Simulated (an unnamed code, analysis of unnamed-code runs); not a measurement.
# Br_O in Al2O3 (R-3c), charge +1, part 2 of 2

Wanted: the geometry of Br_O at charge +1 in Al2O3 (R-3c), and the states that it brings. We take a cell of 80 host atoms with 1 O taken out and 1 Br put in.

unnamed code; plane-wave PAW DFT, PBE; relaxation and single points of a defect supercell at fixed charge in a uniform background.

So far: Starting point; Geometry, PBE.

## (3) Single point

Level of this step: plane-wave PAW DFT, PBE; single point of a charged defect supercell on the structure relaxed with PBE; PAW set soft_1 (unnamed code).

This run also reports how far each state near the gap is spread.

qp1.point/input.yaml reads:

```yaml
crystal:
  checkpoint: "../qp1.relax_smeared.run"
  host: checkpoint
total_charge: 1
basis:
  ecutwfc: 420
  xc_grid: 2
hamiltonian:
  xc: pbe
  pseudopotentials: { kind: paw, paw: { folder: soft_1 } }
kpoints:
  mp_grid: { grid: [1, 1, 1] }
scf:
  occupations: { method: fermi_dirac, width: 0.01 }
  max_iter: 100
output:
  forces: true
  eigenvalues: true
  charged_corrections:
    epsilon: [3.29, 3.29, 3.26]
    static_epsilon: [9.66, 9.66, 11.75]
    defect_position: [0.625, 0.278075, 0.471925]
  eigenstates: { localisation: true }
  populations: true
  band_densities: [{ bands: [v1, v1] }, { bands: [c1, c1] }]
  write_density: true
  write_potential: true
  volumetric_format: npy
  elf: true
checkpoint:
  read: "../qp1.relax_smeared.run"
  write: "../qp1.point.run"
  compress: false
  write_wavefunctions: false
  write_every: 100000
```

Started as:

```
$ dft run input.yaml --threads 4 --pin off --max-ram 7536MiB --backend cpu --events-out ev --progress --plain --runs-dir out
```

Numbers of over 12 decimals in the logs are rounded to 6 here.

The program printed:

```text
[...]
Warning: at least one further symmetry operation maps every atom of the structure, as the run holds it, onto an atom to within 2.01e-5 (fractional), and is not used: no operation is sought that the atoms, as the run holds them, miss by more than 2.00e-5, [...]
crystal.checkpoint: the structure is that of <dir>, a `relax` run, at its step 6: its result, under pbe at a charge of 1 e; 80 atoms read, 0 with a starting moment; crystal.structure_sha256 for this input is
[...]
Crystal: 80 atoms, lattice volume = 700.532 Å³
Basis set: ecut = 420 eV, 13721 PW (Γ), exchange–correlation on 144×144×144 points (8 copies of the dense FFT grid, shifted against one another)
Bands: 272, of which v1, the nominal top of the filled ones, is band 192 counted from 1 (191 counted from 0)
Symmetry: 1 space group operations
[...]
k-points: 1
[...]
SCF iter   1: F=—  HF=-46777.136946 eV  |F-HF|=—  |Δ(HF+E_count)|=         —  Δρ=2.14e-6  dr2=2.90e-8  ethr=2.39e-11  ⟨swp⟩=5.0  Hψ=641  notcnv=0
[...]
SCF iter   2: F=-46777.136946 eV  HF=-46777.136946 eV  |F-HF|=6.11e-10  |Δ(HF+E_count)|=  1.96e-10  Δρ=1.08e-6  dr2=8.86e-9  ethr=7.55e-12  ⟨swp⟩=7.0  Hψ=1340  notcnv=0
SCF 1 converged in 2 iterations: F = -46777.136946 eV  dr2 = 8.86e-9
[...]
SCF converged after 2 iterations
Free energy (F): -46777.136946 eV
[...]
Internal energy: -46777.136946 eV  (E = F + TS)
E sigma→0 (E₀):  -46777.136946 eV
Fermi energy:    10.676999 eV
[...]
--- Forces (eV/Å), atoms counted from 1 ---
  atom   1  Al    -0.00001227     0.00014771     0.00081020
  atom   2  Al    -0.00072521     0.00147668     0.00218224
  [... 13 atoms left out ...]
  atom  16  O     -0.00073369    -0.00139523    -0.00106405
  [... 1 atom left out ...]
  atom  18  O     -0.00044924    -0.00151278    -0.00191977
  [... 22 atoms left out ...]
  atom  41  Al    -0.00066408     0.00057803    -0.00159335
  [... 7 atoms left out ...]
  atom  49  Br     0.00078340    -0.00177884     0.00017842
  [... 3 atoms left out ...]
  atom  53  Al     0.00189349     0.00015278     0.00077202
  atom  54  Al    -0.00060636    -0.00094332     0.00025035
  [... 2 atoms left out ...]
  atom  57  O     -0.00132351     0.00018293     0.00124872
  atom  58  O      0.00127687     0.00042248     0.00122764
  [... 21 atoms left out ...]
  atom  80  O      0.00139274     0.00033172     0.00015362
  max |Σ_I F_I| component: 3.00e-6 eV/Å
[...]
F Makov-Payne    = n/a  (the rows are of the electrons' constant alone; dft place-levels tells what screens the charge)
[...]
--- Band table (eV) ---
[...]
--- Löwdin populations: 80 sites ---
  site symbol       q [e]
     0     Al      1.7090
     1     Al      1.8375
  [... 13 atoms left out ...]
    15      O      6.7892
  [... 1 atom left out ...]
    17      O      6.7880
  [... 22 atoms left out ...]
    40     Al      1.8375
  [... 7 atoms left out ...]
    48     Br      6.6798
  [... 3 atoms left out ...]
    52     Al      1.7957
    53     Al      1.7957
  [... 2 atoms left out ...]
    56      O      6.7865
    57      O      6.7880
  [... 21 atoms left out ...]
    79      O      6.7893
  spilling = 0.007664 (of n_electrons = 384.000000)
--- Band densities, each state counted as filled ---
  window                                       electrons  max residual (eV)  cut levels
  bands: [v1, v1]                               2.000000             1.5e-9           0
  bands: [c1, c1]                               2.000000             1.5e-5           0
```

Elapsed: 4.8 s, on 4 threads of Arm Neoverse V1, shared host; peak memory 0.89 GiB; 17 s of CPU time.

From eigenstates.tsv, first k-point; energies on the run's zero. The participation number counts the atoms that a state is spread over, of 80; bands count from 0.

| spin | band | energy (eV) | occupation | participation | largest share on | share |
| --- | --- | --- | --- | --- | --- | --- |
| both | 186 | 7.443 | 2.00 | 28.7 | O27 | 0.09 |
| both | 187 | 7.450 | 2.00 | 33.4 | O10 | 0.08 |
| both | 188 | 7.495 | 2.00 | 42.3 | O19 | 0.04 |
| both | 189 | 7.645 | 2.00 | 27.7 | Br49 | 0.09 |
| both | 190 | 7.789 | 2.00 | 19.1 | Br49 | 0.14 |
| both | 191 | 7.853 | 2.00 | 12.9 | Br49 | 0.20 |
| both | 192 | 13.501 | 0.00 | 79.1 | Al53 | 0.02 |
| both | 193 | 15.411 | 0.00 | 10.7 | Br49 | 0.20 |
| both | 194 | 15.736 | 0.00 | 13.2 | Br49 | 0.19 |
| both | 195 | 15.893 | 0.00 | 60.8 | Al53 | 0.03 |
| both | 196 | 15.965 | 0.00 | 55.3 | Br49 | 0.05 |

Under PBE at the zone centre alone, the highest filled state is spread over 13 of 80 atoms, and the lowest empty one, 5.65 eV above it, is spread over 79 of 80 atoms.

Löwdin populations of the atoms near the centre, and their excess over far atoms of the same element, which can also hold differences between inequivalent host sites (the log counts sites from 0):

| atom | distance from the centre (Å) | electrons | excess |
| --- | --- | --- | --- |
| Br49 | 0.18 | 6.680 | - |
| Al54 | 2.19 | 1.796 | 0.080 |
| Al53 | 2.20 | 1.796 | 0.080 |
| Al41 | 2.29 | 1.837 | 0.122 |
| Al2 | 2.30 | 1.837 | 0.122 |
| O80 | 2.56 | 6.789 | 0.002 |
| O16 | 2.57 | 6.789 | 0.002 |
| O58 | 2.70 | 6.788 | 0.001 |

Smooth density of the highest filled band in the ac plane at fractional y = 0.278, through the centre, with atoms of Al and O and Br within 0.45 Å of it.

Ten even steps from '0' (0.00 Å⁻³) to '9' (0.18 Å⁻³), each cell a mean:
```
00000000000000000131000000000
00000000000000000121000000000
00000000000000000000000000000
00000000000000000000000000000
00000000000000000000000000000
00000000000000000000000000000
00000000000000000000000000000
00000000000000000000000000000
00000000000000000000000000000
00000000000000001220000000000
00000000013100001463100012100
00134100002310011168300002310
00477300010000025403420010010
00132100000000015971110000000
00000000000000001486100000000
00000000000000000023200000000
00000000000000000000000000000
00000000000000000000000000000
00000000000000000000000000000
00000000000000000000000000000
00000000000000000000000000000
00000000000000000000000000000
00000000000000000000000000000
00000000000000000131000000000
```
Columns run along a (10.4 Å), rows up along c (10.4 Å). Atoms in or near the plane, at fractional coordinates: Al at (0.32, 0.32), O at (0.12, 0.47), Al at (0.32, 0.82), O at (0.37, 0.53), O at (0.13, 0.97), O at (0.87, 0.03), Br at (0.62, 0.45), Al at (0.82, 0.83), O at (0.88, 0.53), O at (0.63, 0.97).

Smooth density of the lowest empty band in the ac plane at fractional y = 0.278, through the centre, with atoms of Al and O and Br within 0.45 Å of it.

Ten steps, logarithmic in the rise over the least value, from '_' (0.01 × 1e-2 Å⁻³) to '@' (3.21 × 1e-2 Å⁻³), each cell a mean:
```
==::##@@@@**::====::==++--::==--==%%@@%%==--==----++==::==
++==--##%%##::==++++--::__..====::==##%%++::==++==::....==
======::----::==++++++++==----====--::--..--==++++++==----
----====----==++**++++++++==::::----==----++++++==++++++--
..__::--====++******++++++++--____::==++++++****++==++++--
::..__::==++++++******++++++==......--++++********++++++==
--::..::==++++++++++++++++++==--::..--++****++++++++++====
====----==++++++++============--------++****++++==========
========++++++==----====----::::::--====++++====--========
--::--==++++==::....::----::..____..::======::....::--====
::..--::::====..::++==::::::__::====--..----__--**++::--==
::--##%%**::--::::****==..::__--++****++....__::**##++::--
--::##@@@@**::----::====........++++++**==..::..::====..--
==----##%%**::--====--....::::..::++++++++::::====::..::--
====--::----..--==++++++==----::..::==++==..::==++++++====
------------==++++====++++==--::::..__....__::==++++++++==
::__..::====++****++==++++==--....::::::::::--========++==
--....__--==++++****++++++++--....::--==========++++==++++
++--::..::==++++++++++++++====--::--==++++++====++++++++++
**++======++++++++++++++============++****++======++++++++
++++++++++++++==========++======++++++****++==----==++++++
==--==++++++++--....::==++++==----==++****++::..::::==++++
--..------++++--..====::--====..::----==++==..==**++--==++
----##%%##::====..++##++::====..++%%%%==--==----####==--++
```
Columns run along a (10.4 Å), rows up along c (10.4 Å). Atoms in or near the plane, at fractional coordinates: Al at (0.32, 0.32), O at (0.12, 0.47), Al at (0.32, 0.82), O at (0.37, 0.53), O at (0.13, 0.97), O at (0.87, 0.03), Br at (0.62, 0.45), Al at (0.82, 0.83), O at (0.88, 0.53), O at (0.63, 0.97).

Electrostatic potential energy in the ac plane at fractional y = 0.278, through the centre, with atoms of Al and O and Br within 0.45 Å of it. With pseudopotentials it is smooth inside the atoms' cores, unlike the true potential.

Ten even steps from '0' (-28 eV) to '9' (13 eV), each cell a mean:
```
87200388874368885000688863488
88730166667788888511475567888
99997676565689999987775665799
99999997588568999999986696579
99999998667657989999997666568
87899999875557887899999865568
88778999998878987778999998888
98666899999999998767899999999
98765689999999998866789999999
99876678999999988877789999999
98668888635899863357889646899
86103899721489850002789721488
87200388873379871000278963378
89731166667889986100057878889
99997775565789999631157655789
99999986688579999987677656568
89999998667658999999998756656
88789999865557888999999975555
88778999998778887788999998766
88767899999999987667899999988
99866689999999998655789999999
99987678999999999876689889999
98678888855899997678888536899
86103888841378883015888611588
```
Columns run along a (10.4 Å; values clipped at the 3rd and 97th percentile), rows up along c (10.4 Å). Atoms in or near the plane, at fractional coordinates: Al at (0.32, 0.32), O at (0.12, 0.47), Al at (0.32, 0.82), O at (0.37, 0.53), O at (0.13, 0.97), O at (0.87, 0.03), Br at (0.62, 0.45), Al at (0.82, 0.83), O at (0.88, 0.53), O at (0.63, 0.97).

From the caveats of place-levels on the PBE run of this state at the zone centre alone, each cut to its opening words:

- charge +1: it parts from the run at its places by a charge that spreads by about 3.8 Å along one vector (1.4 Å or more is wide), by its potential at epsilon [3.29, 3.29, [...]
- charge +1: its only k-point is the zone centre, where a defect's energies can be off by tenths of an eV or more

## (4) What came out

```
charge                                                                 : +1
total moment                                                           : none, the run has no spin polarisation
energy gained in the first finished relaxation of this state as set up : 9.91 eV, from the randomly displaced start
largest displacement from the ideal sites                              : 0.42 Å
neighbours of Br49                                                     : Al 2.21, Al 2.21, Al 2.33, Al 2.33, O 2.72, O 2.72, O 2.73, O 2.73, O 2.75, O 2.75 Å
move of Br49 off its site                                              : 0.17 Å
highest filled state at the first k-point                              : spread over 13 of 80 atoms
lowest empty state at the first k-point                                : 5.65 eV above it, spread over 79 of 80 atoms
```

**Reading.** At charge +1 the cell relaxes by 9.91 eV from its start (a figure that depends in part on that start) in its first finished relaxation; after the last one (PBE) atoms stand up to 0.42 Å from the ideal sites; at the first k-point the highest filled state is spread over 13 of 80 atoms and the lowest empty one lies 5.65 eV above it. place-levels (PBE) holds charge +1 at 0 μB, and puts (+1/0) at 5.67 eV above the valence top, with a gap of 5.85 eV. The energy fell by 9.913 eV from the randomly displaced start; against the sites as typed, Al41 ends farthest off, by 0.42 Å, once the mean shift is taken out. Against a neutral run at the same places, place-levels reads the difference in charge as wide (3.83 Å where it is widest against the cell, wide from 1.37 Å); the carrier so read can be that of either run. Limits: sampling at the zone centre alone can move energies of charged and open-shell states by tenths of an eV or more in cells of this size; PBE makes the gap too small and tends to spread out bound carriers.

[Logs are printed without paths, hosts, clocks, repeated set-up lines and the standing remarks that a program may print on its own settings, such as how far it seeks lower states.]

[Hosts, paths, dates, database ids (printed as entryN), source tags and the programs' standing remarks are cut or masked in the printed files.]

[A defect's name tells the site on which it was built; relaxed atoms can leave that site.]

[For some hosts the program warned that the k-mesh of the response run may be too coarse for force constants and the static dielectric constant; such warnings are not shown here.]
